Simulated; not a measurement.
## Charge state +2 of Fe_Mg in MgO (Fm-3m)

Wanted: the geometry of Fe_Mg at charge +2 in MgO (Fm-3m), and the states that it brings. We take a cell of 54 host atoms with 1 Mg taken out and 1 Fe put in.

Program: an electronic-structure code. Level of theory: plane-wave PAW DFT, r2SCAN; relaxation and single points of a defect supercell at fixed charge in a uniform background. Results are calculated unless marked as measured.

In doubt: on Fe and Co compounds r2SCAN can change the orbital order between nearby geometries, unless the shell is half filled, which bears on forces and vibrations.

**1. Starting point**

The cell holds 54 atoms: 26 Mg, 27 O and 1 Fe. Its edges and angles: a = 8.925 Å, b = 8.925 Å, c = 8.925 Å, α = 60.0°, β = 60.0°, γ = 60.0°. It derives from MgO (space group Fm-3m). Nearest the centre at fractional (0.667, 0.667, 0.333): Fe51 at 0.00 Å, O28 at 2.10 Å, O44 at 2.10 Å, O32 at 2.10 Å, O34 at 2.10 Å, O46 at 2.10 Å, O50 at 2.10 Å, Mg9 at 2.98 Å. The cell carries charge +2.

Screening for the image-charge correction: ε∞ = 3.24, ε0 = 10.37, from a response run on this crystal (DFPT, PBEsol) at that run's own cell.

The cell's shortest repeat is 8.9 Å.

The run is spin-polarised, with the moment locked to 2 μB.

**2. Relaxing the atoms, r2SCAN**

Random displacements of about 0.05 Å break the site symmetry at the start, so that the relaxation can reach a distorted minimum if there is one. Forces are taken at one point at (¼, ¼, ¼). The cell holds 2 electrons fewer than the neutral one, with a uniform background that keeps it neutral on the whole. The moment is locked at 2 μB to get this spin state; other moments, where tried, are runs of their own.

The input, qp2_M2.relax/input.yaml:

```yaml
crystal:
  lattice:
    - [0.0, 6.31124291, 6.31124291]
    - [6.31124291, 0.0, 6.31124291]
    - [6.31124291, 6.31124291, 0.0]
  atoms:
    - { symbol: Mg, position: [0.0, 0.0, 0.0] }
    - { symbol: O, position: [0.16666667, 0.16666667, 0.16666667] }
    - { symbol: Mg, position: [0.0, 0.0, 0.33333333] }
    - { symbol: O, position: [0.16666667, 0.16666667, 0.5] }
    - { symbol: Mg, position: [0.0, 0.0, 0.66666667] }
    - { symbol: O, position: [0.16666667, 0.16666667, 0.83333333] }
    - { symbol: Mg, position: [0.0, 0.33333333, 0.0] }
    - { symbol: O, position: [0.16666667, 0.5, 0.16666667] }
    - { symbol: Mg, position: [0.0, 0.33333333, 0.33333333] }
    - { symbol: O, position: [0.16666667, 0.5, 0.5] }
    - { symbol: Mg, position: [0.0, 0.33333333, 0.66666667] }
    - { symbol: O, position: [0.16666667, 0.5, 0.83333333] }
    - { symbol: Mg, position: [0.0, 0.66666667, 0.0] }
    - { symbol: O, position: [0.16666667, 0.83333333, 0.16666667] }
    - { symbol: Mg, position: [0.0, 0.66666667, 0.33333333] }
    - { symbol: O, position: [0.16666667, 0.83333333, 0.5] }
    - { symbol: Mg, position: [0.0, 0.66666667, 0.66666667] }
    - { symbol: O, position: [0.16666667, 0.83333333, 0.83333333] }
    - { symbol: Mg, position: [0.33333333, 0.0, 0.0] }
    - { symbol: O, position: [0.5, 0.16666667, 0.16666667] }
    - { symbol: Mg, position: [0.33333333, 0.0, 0.33333333] }
    - { symbol: O, position: [0.5, 0.16666667, 0.5] }
    - { symbol: Mg, position: [0.33333333, 0.0, 0.66666667] }
    - { symbol: O, position: [0.5, 0.16666667, 0.83333333] }
    - { symbol: Mg, position: [0.33333333, 0.33333333, 0.0] }
    - { symbol: O, position: [0.5, 0.5, 0.16666667] }
    - { symbol: Mg, position: [0.33333333, 0.33333333, 0.33333333] }
    - { symbol: O, position: [0.5, 0.5, 0.5] }
    - { symbol: Mg, position: [0.33333333, 0.33333333, 0.66666667] }
    - { symbol: O, position: [0.5, 0.5, 0.83333333] }
    - { symbol: Mg, position: [0.33333333, 0.66666667, 0.0] }
    - { symbol: O, position: [0.5, 0.83333333, 0.16666667] }
    - { symbol: Mg, position: [0.33333333, 0.66666667, 0.33333333] }
    - { symbol: O, position: [0.5, 0.83333333, 0.5] }
    - { symbol: Mg, position: [0.33333333, 0.66666667, 0.66666667] }
    - { symbol: O, position: [0.5, 0.83333333, 0.83333333] }
    - { symbol: Mg, position: [0.66666667, 0.0, 0.0] }
    - { symbol: O, position: [0.83333333, 0.16666667, 0.16666667] }
    - { symbol: Mg, position: [0.66666667, 0.0, 0.33333333] }
    - { symbol: O, position: [0.83333333, 0.16666667, 0.5] }
    - { symbol: Mg, position: [0.66666667, 0.0, 0.66666667] }
    - { symbol: O, position: [0.83333333, 0.16666667, 0.83333333] }
    - { symbol: Mg, position: [0.66666667, 0.33333333, 0.0] }
    - { symbol: O, position: [0.83333333, 0.5, 0.16666667] }
    - { symbol: Mg, position: [0.66666667, 0.33333333, 0.33333333] }
    - { symbol: O, position: [0.83333333, 0.5, 0.5] }
    - { symbol: Mg, position: [0.66666667, 0.33333333, 0.66666667] }
    - { symbol: O, position: [0.83333333, 0.5, 0.83333333] }
    - { symbol: Mg, position: [0.66666667, 0.66666667, 0.0] }
    - { symbol: O, position: [0.83333333, 0.83333333, 0.16666667] }
    - { symbol: Fe, position: [0.66666667, 0.66666667, 0.33333333], spin: 2.0 }
    - { symbol: O, position: [0.83333333, 0.83333333, 0.5] }
    - { symbol: Mg, position: [0.66666667, 0.66666667, 0.66666667] }
    - { symbol: O, position: [0.83333333, 0.83333333, 0.83333333] }
  host:
    repeats: [3, 3, 3]
    atoms:
      - { symbol: Mg, position: [0.0, 0.0, 0.0] }
      - { symbol: O, position: [0.5, 0.5, 0.5] }
total_charge: 2
basis:
  ecutwfc: 500
  xc_grid: 2
hamiltonian:
  xc: r2scan
  pseudopotentials: { kind: paw, paw: { folder: soft_1 } }
kpoints:
  mp_grid: { grid: [1, 1, 1], shift: [0.25, 0.25, 0.25] }
magnetization:
  spin_polarized: true
  initial_magnetization: 2
  spin_locking: { lock_magnetization: hard }
scf:
  occupations: { method: fixed }
  max_iter: 100
output:
  forces: true
  charged_corrections:
    epsilon: 3.24
    static_epsilon: 10.37
    defect_position: [0.666667, 0.666667, 0.333333]
relax:
  f_tol: 0.02
  max_steps: 80
  random_displacement: { amplitude: 0.05, seed: 3628 }
checkpoint:
  write: "../qp2_M2.relax.run"
  compress: false
  write_wavefunctions: true
  write_every: 100000
```

Launch:

```
$ dft run input.yaml --threads 8 --pin off --max-ram 15073MiB --backend cpu --events-out ev --progress --plain --runs-dir out
```

Numbers of over 12 decimals in the logs are rounded to 6 here.

What it wrote:

```text
[... repeated set-up lines and file paths are left out, and long positions are rounded to six places ...]
Warning: This run holds its total moment fixed (magnetization.spin_locking.lock_magnetization: hard) and mixes its density by anderson or broyden (scf.mixing.algorithm, typed or taken by auto). [...]
Engine: dft, aarch64-unknown-linux-gnu
Pseudopotentials: kind: paw
Pseudopotential: Mg, paw, valence charge 10, recommended cutoff 500 eV (meta_gga), soft_1/Mg.paw
Pseudopotential: O, paw, valence charge 6, recommended cutoff 500 eV (meta_gga), soft_1/O.paw
Pseudopotential: Fe, paw, valence charge 16, recommended cutoff 500 eV (meta_gga), soft_1/Fe.paw
Functional definition: r2SCAN
  parameter k0 = 0.174
  parameter k1 = 0.065
  parameter a1 = 4.9479
  exchange = r2scan_x(k0 = k0, k1 = k1, a1 = a1)
  correlation = r2scan_c
Crystal: 54 atoms, lattice volume = 502.776 Å³
Basis set: ecut = 500 eV, 12675 PW (Γ), exchange–correlation on 144×144×144 points (8 copies of the dense FFT grid, shifted against one another)
Bands: 273, of which v1, the nominal top of the filled ones, is band 218 counted from 1 (217 counted from 0)
Symmetry: 1 space group operations
k-points: 1
Non-local potential: Mg, projectors of the file, l = 0: 3, l = 1: 2, l = 2: 1
Non-local potential: O, projectors of the file, l = 0: 2, l = 1: 2, l = 2: 1
Non-local potential: Fe, projectors of the file, l = 0: 3, l = 1: 2, l = 2: 3, l = 3: 1
PAW form: soft (Blöchl's): semilocal exchange-correlation on the pseudo side does not see the compensation charge
PAW frozen core: Mg, regenerated for the run's functional (the file was generated under x = pbe(κ = 0.804, μ = 0.219515), c = pbe(β = 0.066725))
PAW frozen core: O, regenerated for the run's functional (the file was generated under x = pbe(κ = 0.804, μ = 0.219515), c = pbe(β = 0.066725))
PAW frozen core: Fe, regenerated for the run's functional (the file was generated under x = pbe(κ = 0.804, μ = 0.219515), c = pbe(β = 0.066725))
PAW one-centre angular grid: Mg, 302 points (default); XC on 224 Gauss nodes
PAW one-centre angular grid: O, 302 points (default); XC on 160 Gauss nodes
PAW one-centre angular grid: Fe, 590 points (default); XC on 160 Gauss nodes
Initial density: superposition of atomic densities (chi_scale 0.1, normalization cell, long waves kept (reshape's long-wave potential 0.05 eV rms))
Starting moments: Σ|m| = 2 μB on 1 of 54 sites
Initial wavefunctions: pseudopotential atomic-orbital guess
Functional: x = r2scan, c = r2scan; τ floored in thin density (d = 2e-4 eV/Å³)
SCF iter   1: F=—  HF=-70018.058857 eV  |F-HF|=—  |Δ(HF+E_count)|=         —  Δρ=7.15e-2 (↑5.52e-2 ↓7.15e-2)  dr2=6.00e1  dr2_τ=4.76e-1  dr2_m=9.15e-1  M=2.000 μB ∫|m|=2.434 μB  β_m=1.20  ethr=3.10e-3  ⟨swp⟩=5.0  Hψ=1537  notcnv=0  defer=104
preconditioner: auto → Resta (q_TF=auto, 2.664 Å⁻¹)  ε∞=3.2  [insulator: Δε(μ)=0.068 eV  Ē_g=16.385 eV  n_scr=168 (ndim 8)  ℏωp=24.6 eV  f_vac=0.000  ε∞_Penn≈3.2]
spin=Collinear: Resta preconditioning applied to the charge; magnetization (m = ρ↑ − ρ↓) channel mixes plain (no charge-response kernel on spin).
SCF iter   2: F=—  HF=-70026.431131 eV  |F-HF|=—  |Δ(HF+E_count)|=    8.37e0  Δρ=6.30e-2 (↑4.29e-2 ↓6.30e-2)  dr2=5.19e1  dr2_τ=3.47e-1  dr2_m=1.34e0  M=2.000 μB ∫|m|=2.387 μB  β_m=1.20  ethr=3.10e-3  ⟨swp⟩=4.0  Hψ=1040  notcnv=0  defer=104  κ⁻¹=1.0e0(r=1)
SCF iter   3: F=—  HF=-70022.838017 eV  |F-HF|=—  |Δ(HF+E_count)|=    3.59e0  Δρ=3.78e-2 (↑2.84e-2 ↓3.78e-2)  dr2=1.80e1  dr2_τ=1.07e-1  dr2_m=4.24e-1  M=2.000 μB ∫|m|=2.542 μB  β_m=1.20  ethr=3.10e-3  ⟨swp⟩=3.0  Hψ=1031  notcnv=0  defer=106  κ⁻¹=5.3e-3(r=2)
SCF iter   4: F=—  HF=-70033.028044 eV  |F-HF|=—  |Δ(HF+E_count)|=    1.02e1  Δρ=1.28e-1 (↑4.42e-2 ↓1.28e-1)  dr2=1.96e2  dr2_τ=8.29e-1  dr2_m=9.85e0  M=2.000 μB ∫|m|=2.084 μB  β_m=1.20  ethr=3.10e-3  ⟨swp⟩=3.0  Hψ=1002  notcnv=0  defer=104  κ⁻¹=1.8e-3(r=3)
SCF iter   5: F=—  HF=-70027.550558 eV  |F-HF|=—  |Δ(HF+E_count)|=    5.48e0  Δρ=8.45e-2 (↑3.34e-2 ↓8.45e-2)  dr2=8.84e1  dr2_τ=3.33e-1  dr2_m=3.84e0  M=2.000 μB ∫|m|=2.094 μB  β_m=1.20  ethr=3.10e-3  ⟨swp⟩=2.0  Hψ=716  notcnv=0  defer=104  κ⁻¹=6.4e-4(r=4)
SCF iter   6: F=—  HF=-70025.754609 eV  |F-HF|=—  |Δ(HF+E_count)|=    1.80e0  Δρ=1.09e-2 (↑9.72e-3 ↓1.09e-2)  dr2=1.79e0  dr2_τ=1.73e-2  dr2_m=1.88e-1  M=2.000 μB ∫|m|=2.658 μB  β_m=1.20  ethr=3.10e-3  ⟨swp⟩=2.5  Hψ=1028  notcnv=0  defer=104  κ⁻¹=4.1e-4(r=5)
SCF iter   7: F=—  HF=-70026.461178 eV  |F-HF|=—  |Δ(HF+E_count)|=   7.07e-1  Δρ=1.41e-2 (↑8.74e-3 ↓1.41e-2)  dr2=3.26e0  dr2_τ=1.14e-2  dr2_m=9.21e-2  M=2.000 μB ∫|m|=2.591 μB  β_m=1.20  ethr=4.12e-4  ⟨swp⟩=2.0  Hψ=955  notcnv=0  defer=104  κ⁻¹=1.0e-4(r=6)
SCF iter   8: F=—  HF=-70026.372799 eV  |F-HF|=—  |Δ(HF+E_count)|=   8.84e-2  Δρ=1.16e-2 (↑3.27e-3 ↓1.16e-2)  dr2=1.50e0  dr2_τ=5.97e-3  dr2_m=1.12e-1  M=2.000 μB ∫|m|=2.588 μB  β_m=1.20  ethr=4.12e-4  ⟨swp⟩=2.0  Hψ=955  notcnv=0  defer=106  κ⁻¹=4.0e-5(r=7)
SCF iter   9: F=—  HF=-70026.426788 eV  |F-HF|=—  |Δ(HF+E_count)|=   5.40e-2  Δρ=1.15e-2 (↑4.48e-3 ↓1.15e-2)  dr2=1.80e0  dr2_τ=6.01e-3  dr2_m=6.82e-2  M=2.000 μB ∫|m|=2.576 μB  β_m=1.20  ethr=3.43e-4  ⟨swp⟩=2.0  Hψ=517  notcnv=0  defer=105  κ⁻¹=2.0e-5(r=8)
SCF iter  10: F=—  HF=-70026.332553 eV  |F-HF|=—  |Δ(HF+E_count)|=   9.42e-2  Δρ=7.57e-3 (↑2.39e-3 ↓7.57e-3)  dr2=7.09e-1  dr2_τ=2.83e-3  dr2_m=4.31e-2  M=2.000 μB ∫|m|=2.597 μB  β_m=1.20  ethr=3.43e-4  ⟨swp⟩=2.0  Hψ=448  notcnv=0  defer=106  κ⁻¹=2.7e-6(r=8)
SCF iter  11: F=—  HF=-70026.312279 eV  |F-HF|=—  |Δ(HF+E_count)|=   2.03e-2  Δρ=6.34e-3 (↑2.16e-3 ↓6.34e-3)  dr2=5.17e-1  dr2_τ=2.02e-3  dr2_m=2.97e-2  M=2.000 μB ∫|m|=2.610 μB  β_m=1.20  ethr=1.63e-4  ⟨swp⟩=1.5  Hψ=517  notcnv=0  defer=104  κ⁻¹=3.1e-7(r=8)
SCF iter  12: F=—  HF=-70026.269724 eV  |F-HF|=—  |Δ(HF+E_count)|=   4.26e-2  Δρ=3.32e-3 (↑1.79e-3 ↓3.32e-3)  dr2=1.15e-1  dr2_τ=8.24e-4  dr2_m=1.72e-2  M=2.000 μB ∫|m|=2.662 μB  β_m=1.20  ethr=1.19e-4  ⟨swp⟩=2.0  Hψ=520  notcnv=0  defer=106  κ⁻¹=4.9e-7(r=8)
SCF iter  13: F=—  HF=-70026.257473 eV  |F-HF|=—  |Δ(HF+E_count)|=   1.23e-2  Δρ=1.68e-3 (↑1.37e-3 ↓1.68e-3)  dr2=2.26e-2  dr2_τ=2.85e-4  dr2_m=6.27e-3  M=2.000 μB ∫|m|=2.748 μB  β_m=1.20  ethr=2.64e-5  ⟨swp⟩=2.0  Hψ=738  notcnv=0  defer=106  κ⁻¹=6.0e-7(r=8)
SCF iter  14: F=—  HF=-70026.260542 eV  |F-HF|=—  |Δ(HF+E_count)|=   3.07e-3  Δρ=8.54e-4 (↑8.54e-4 ↓6.23e-4)  dr2=1.29e-2  dr2_τ=5.95e-5  dr2_m=4.26e-4  M=2.000 μB ∫|m|=2.942 μB  β_m=1.20  ethr=5.18e-6  ⟨swp⟩=3.0  Hψ=888  notcnv=0  defer=106  κ⁻¹=3.4e-5(r=8)
[...]
relax step   6: F+E_penalty+E_count = -70028.67704069 eV  Δ(F+E_penalty+E_count) = -1.029e-3 eV  max|allowed force component| = 1.580e-2 eV/Å  Δτ_max = 0.0032 Å  (11 SCF iters, accepted)
SCF iter   1: F=—  HF=-70028.676562 eV  |F-HF|=—  |Δ(HF+E_count)|=         —  Δρ=8.63e-5 (↑8.42e-5 ↓8.63e-5)  dr2=7.74e-5  dr2_τ=6.10e-5  dr2_m=1.85e-6  M=2.000 μB ∫|m|=2.368 μB  β_m=1.20  ethr=1.71e-7  ⟨swp⟩=4.0  Hψ=1124  notcnv=0  defer=106
SCF iter   2: F=—  HF=-70028.677169 eV  |F-HF|=—  |Δ(HF+E_count)|=   6.07e-4  Δρ=6.01e-5 (↑6.00e-5 ↓6.01e-5)  dr2=3.95e-5  dr2_τ=7.34e-7  dr2_m=3.88e-8  M=2.000 μB ∫|m|=2.368 μB  β_m=1.20  ethr=1.78e-8  ⟨swp⟩=2.0  Hψ=978  notcnv=0  defer=102  κ⁻¹=1.0e0(r=1)
SCF iter   3: F=—  HF=-70028.677175 eV  |F-HF|=—  |Δ(HF+E_count)|=   6.01e-6  Δρ=3.70e-5 (↑3.65e-5 ↓3.70e-5)  dr2=1.58e-5  dr2_τ=2.74e-7  dr2_m=2.99e-8  M=2.000 μB ∫|m|=2.368 μB  β_m=1.20  ethr=9.05e-9  ⟨swp⟩=1.5  Hψ=445  notcnv=0  defer=102  κ⁻¹=1.2e-1(r=2)
SCF iter   4: F=—  HF=-70028.677180 eV  |F-HF|=—  |Δ(HF+E_count)|=   4.71e-6  Δρ=1.47e-5 (↑1.30e-5 ↓1.47e-5)  dr2=2.88e-6  dr2_τ=3.31e-8  dr2_m=3.36e-8  M=2.000 μB ∫|m|=2.368 μB  β_m=1.20  ethr=3.63e-9  ⟨swp⟩=2.0  Hψ=878  notcnv=0  defer=102  κ⁻¹=8.3e-2(r=3)
SCF iter   5: F=—  HF=-70028.677180 eV  |F-HF|=—  |Δ(HF+E_count)|=   7.39e-7  Δρ=6.24e-6 (↑5.69e-6 ↓6.24e-6)  dr2=2.62e-7  dr2_τ=4.59e-9  dr2_m=1.97e-9  M=2.000 μB ∫|m|=2.368 μB  β_m=1.20  ethr=6.61e-10  ⟨swp⟩=2.0  Hψ=878  notcnv=0  defer=102  κ⁻¹=1.5e-3(r=4)
SCF iter   6: F=-70028.677181 eV  HF=-70028.677180 eV  |F-HF|=8.71e-8  |Δ(HF+E_count)|=   1.60e-7  Δρ=4.30e-6 (↑3.54e-6 ↓4.30e-6)  dr2=9.27e-8  dr2_τ=1.92e-9  dr2_m=1.98e-9  M=2.000 μB ∫|m|=2.368 μB  ethr=2.29e-11  ⟨swp⟩=3.0  Hψ=1426  notcnv=0
SCF 7 converged in 6 iterations: F = -70028.677181 eV  dr2 = 9.27e-8
relax step   7: F+E_penalty+E_count = -70028.67718058 eV  Δ(F+E_penalty+E_count) = -1.399e-4 eV  max|allowed force component| = 5.302e-3 eV/Å  Δτ_max = 0.0015 Å  (6 SCF iters, accepted)
NSCF: frozen V_eff on 1 k-points
the band table was solved once a step of the walk had ended and its energy, with any forces and stress, was formed, with the checks that follow a solve (2273 applications of the Hamiltonian). They found nothing against the state; [...]
iter 1 solved again at ethr=2.12e-11 eV; its pass at ethr=3.10e-3 eV (dr2=9.26e-8 eV) is discarded
SCF iter   1: F=—  HF=-70028.677180 eV  |F-HF|=—  |Δ(HF+E_count)|=         —  Δρ=4.30e-6 (↑3.54e-6 ↓4.30e-6)  dr2=9.27e-8  dr2_τ=1.92e-9  dr2_m=1.98e-9  M=2.000 μB ∫|m|=2.368 μB  β_m=1.20  ethr=2.12e-11  ⟨swp⟩=1.0  Hψ=1516  notcnv=0
SCF iter   2: F=-70028.677181 eV  HF=-70028.677181 eV  |F-HF|=6.90e-8  |Δ(HF+E_count)|=   3.93e-8  Δρ=3.73e-6 (↑2.88e-6 ↓3.73e-6)  dr2=6.39e-8  dr2_τ=1.26e-9  dr2_m=1.52e-9  M=2.000 μB ∫|m|=2.368 μB  ethr=2.12e-11  ⟨swp⟩=3.0  Hψ=1424  notcnv=0
SCF 8 converged in 2 iterations: F = -70028.677181 eV  dr2 = 6.39e-8
NSCF: frozen V_eff on 1 k-points
the band table was solved once a step of the walk had ended and its energy, with any forces and stress, was formed, with the checks that follow a solve (1578 applications of the Hamiltonian). They found nothing against the state; [...]
SCF converged after 2 iterations
Stability not checked: this state was not tested for a lower state beside it, because the mixer in use, unlike msr1, does not test its closes by its own steps (another_mixer; see scf.mixing.algorithm and scf.lower_state_search)
Magnetization: 2.0000 μB (219.0000 up, 217.0000 down)
Absolute magnetization: 2.3869 μB (∫|ρ↑−ρ↓|, with the PAW one-centre terms)
Spin contamination: 0.0367 ħ² per cell (⟨S²⟩ above its minimum at these occupations)
Per-site moments (μB) at R_I (Å): [(-0.000182548, 0.853215), (-0.00242586, 0.861909), (2.255059368449699e-5, 0.869004), [... 51 left out ...]
Free energy (F): -70028.677181 eV
Harris-Foulkes:  -70028.677181 eV  (|F-HF|=6.90e-8)
Internal energy: -70028.677181 eV  (E = F + TS)
E sigma→0 (E₀):  -70028.677181 eV
Fermi energy:    8.605591 (↑ 7.817100, ↓ 8.605591) eV
--- Per-component energies (eV) ---
  E_band       = -8467.580660
  E_kinetic    = 6821.977934
  E_local      = -47160.178581  (includes V_loc(G=0)·N_el)
  E_nonlocal   = 6746.285498
  E_hartree    = 15929.673044
  E_xc         = -2722.614468
  E_vxc        = -3926.125474  (∫ρ·V_xc dr)
  E_paw        = -13750.358060  (= ΣΔE_a)
  E_vpaw       = -3060.883512  (= ΣTr[D̂ρ^β])
  E_aug_tail   = 0.005590  (compensation charges beyond the density's cutoff)
  E_vtau       = 251.992229  (kinetic-family band-sum trace: ∫τ·v_τ [+ j·A + Jᵃ·Aᵃ] dr)
  E_ewald      = -35891.634843
  E_core_change = -1.833294  (= ΣΔE_core)
  E_smearing   = -0.000000  (= −TS)
  E_closure    = 0.000000  (closes the sum)
  E_deformation_potential = 36.999438  (in the stress; not in F)
  Σ components = -70028.677181   (vs F -70028.677181, Δ=0.00e0)
--- Forces (eV/Å), atoms counted from 1 ---
  atom   1  Mg     0.00070227    -0.00046049     0.00462086
  atom   2  O      0.00102931     0.00193463    -0.00089839
  [... 25 atoms left out ...]
  atom  28  O      0.00120417     0.00117849    -0.00166711
  [... 3 atoms left out ...]
  atom  32  O      0.00012985     0.00165335     0.00005615
  [... 1 atom left out ...]
  atom  34  O     -0.00060591     0.00044016     0.00141320
  atom  35  Mg     0.00064613    -0.00053071    -0.00276981
  [... 8 atoms left out ...]
  atom  44  O     -0.00517704    -0.00012600    -0.00056843
  [... 1 atom left out ...]
  atom  46  O      0.00015234    -0.00130358     0.00067887
  atom  47  Mg    -0.00152345     0.00032144    -0.00093635
  [... 2 atoms left out ...]
  atom  50  O      0.00132124     0.00040790    -0.00092181
  atom  51  Fe     0.00502689     0.00055367     0.00033884
  [... 1 atom left out ...]
  atom  53  Mg     0.00154413     0.00246608    -0.00135920
  [... 1 atom left out ...]
  max |Σ_I F_I| component: 9.30e-3 eV/Å
--- Charged-cell corrections in eV (Makov–Payne, q = +2.000 e, ε = 10.370) ---
  F (periodic)     = -70028.677181  (uncorrected; the corrections below are reported, never added to it)
  E_corr1          = +1.008752  (monopole, q²α_M/2εL)
  F Makov-Payne    = -70027.668429  (F + E_corr1; no measured alignment; for a localised charge, not one spread in a band: unchecked)
  no potential alignment in this run, which stands beside a crystal: run the host's input off dft write-host-input, and read the two finished runs by dft place-levels (neither reads a slab, a wire or a sheet, whose cell leaves a vacuum)
--- Band table (eV) ---
  k-point 0 ↑: bands = ["-84.2102", "-67.1562", "-67.1554", "-67.1494", [... 265 left out ...] "21.3303", "21.4810", "21.5245", "21.5470"]
  k-point 0 ↓: bands = ["-81.2927", "-67.1563", "-67.1555", "-67.1495", [... 265 left out ...] "21.3421", "21.4895", "21.5281", "21.5503"]
--- Relaxed structure (7 steps of the walk, 7 accepted, 0 SCFs on fresh bases) ---
  F+E_penalty+E_count = -70028.67718058 eV   max|allowed force component| = 5.302e-3 eV/Å
  atoms:
    - { symbol: Mg, position: [0.002857, 0.003232, -0.002888] }
    - { symbol: O, position: [0.166495, 0.167385, 0.165322] }
    [... 25 atoms left out ...]
    - { symbol: O, position: [0.511101, 0.511517, 0.489130] }
    [... 3 atoms left out ...]
    - { symbol: O, position: [0.512616, 0.821813, 0.179924] }
    [... 1 atom left out ...]
    - { symbol: O, position: [0.513405, 0.819785, 0.484941] }
    - { symbol: Mg, position: [0.330495, 0.666397, 0.669494] }
    [... 8 atoms left out ...]
    - { symbol: O, position: [0.819988, 0.514513, 0.181436] }
    [... 1 atom left out ...]
    - { symbol: O, position: [0.820810, 0.512456, 0.486398] }
    - { symbol: Mg, position: [0.666252, 0.331070, 0.669358] }
    [... 2 atoms left out ...]
    - { symbol: O, position: [0.822368, 0.822761, 0.177150] }
    - { symbol: Fe, position: [0.666731, 0.667120, 0.333141] }
    [... 1 atom left out ...]
    - { symbol: Mg, position: [0.667023, 0.666859, 0.669437] }
    [... 1 atom left out ...]
```

Run time: 4.1 min. Hardware: 8 threads of Arm Neoverse N1, shared host; peak memory 2.6 GiB; 31 min of CPU time.

Step by step:

| step | energy less that of the first step (eV) | largest force component (eV/Å) |
| --- | --- | --- |
| 1 | 0.0000 | 2.4814 |
| 2 | -1.6123 | 1.7531 |
| 3 | -2.1766 | 1.1333 |
| 4 | -2.3850 | 0.1356 |
| 5 | -2.3919 | 0.0657 |
| 6 | -2.3929 | 0.0158 |
| 7 | -2.3930 | 0.0053 |

The atoms that moved most (Å, from the sites as typed, ahead of the random displacement, the mean shift of all atoms taken out):

```
atom      dx      dy      dz  length
 O44   0.183   0.010   0.004   0.183
 O34  -0.182  -0.010  -0.004   0.183
 O46  -0.009  -0.164  -0.004   0.165
 O32   0.009   0.164   0.004   0.164
 O28   0.002   0.002   0.140   0.140
 O50  -0.002  -0.002  -0.139   0.139
 Mg7  -0.048   0.000  -0.001   0.048
Mg23   0.048   0.000   0.000   0.048
```

The largest force component ends at 0.0053 eV/Å, within the tolerance of 0.02 eV/Å. The energy fell by 2.39 eV, counted from the randomly displaced start.

Neighbours of Fe51 at the end:

| atom | distance (Å) |
| --- | --- |
| O44 | 1.921 |
| O34 | 1.922 |
| O32 | 1.940 |
| O46 | 1.940 |
| O28 | 1.964 |
| O50 | 1.965 |
| Mg33 | 3.000 |
| Mg37 | 3.000 |
| Mg15 | 3.000 |
| Mg47 | 3.000 |
| Mg13 | 3.001 |
| Mg45 | 3.001 |
| Mg35 | 3.002 |
| Mg49 | 3.002 |
| Mg53 | 3.002 |
| Mg39 | 3.002 |

(Part 1 of 2 ends here.)

[Logs are printed without paths, hosts, clocks, repeated set-up lines and the standing remarks that a program may print on its own settings, such as how far it seeks lower states.]

[Hosts, paths, dates, database ids (printed as entryN), source tags and the programs' standing remarks are cut or masked in the printed files.]

[A defect's name tells the site on which it was built; relaxed atoms can leave that site.]

[For some hosts the program warned that the k-mesh of the response run may be too coarse for force constants and the static dielectric constant; such warnings are not shown here.]
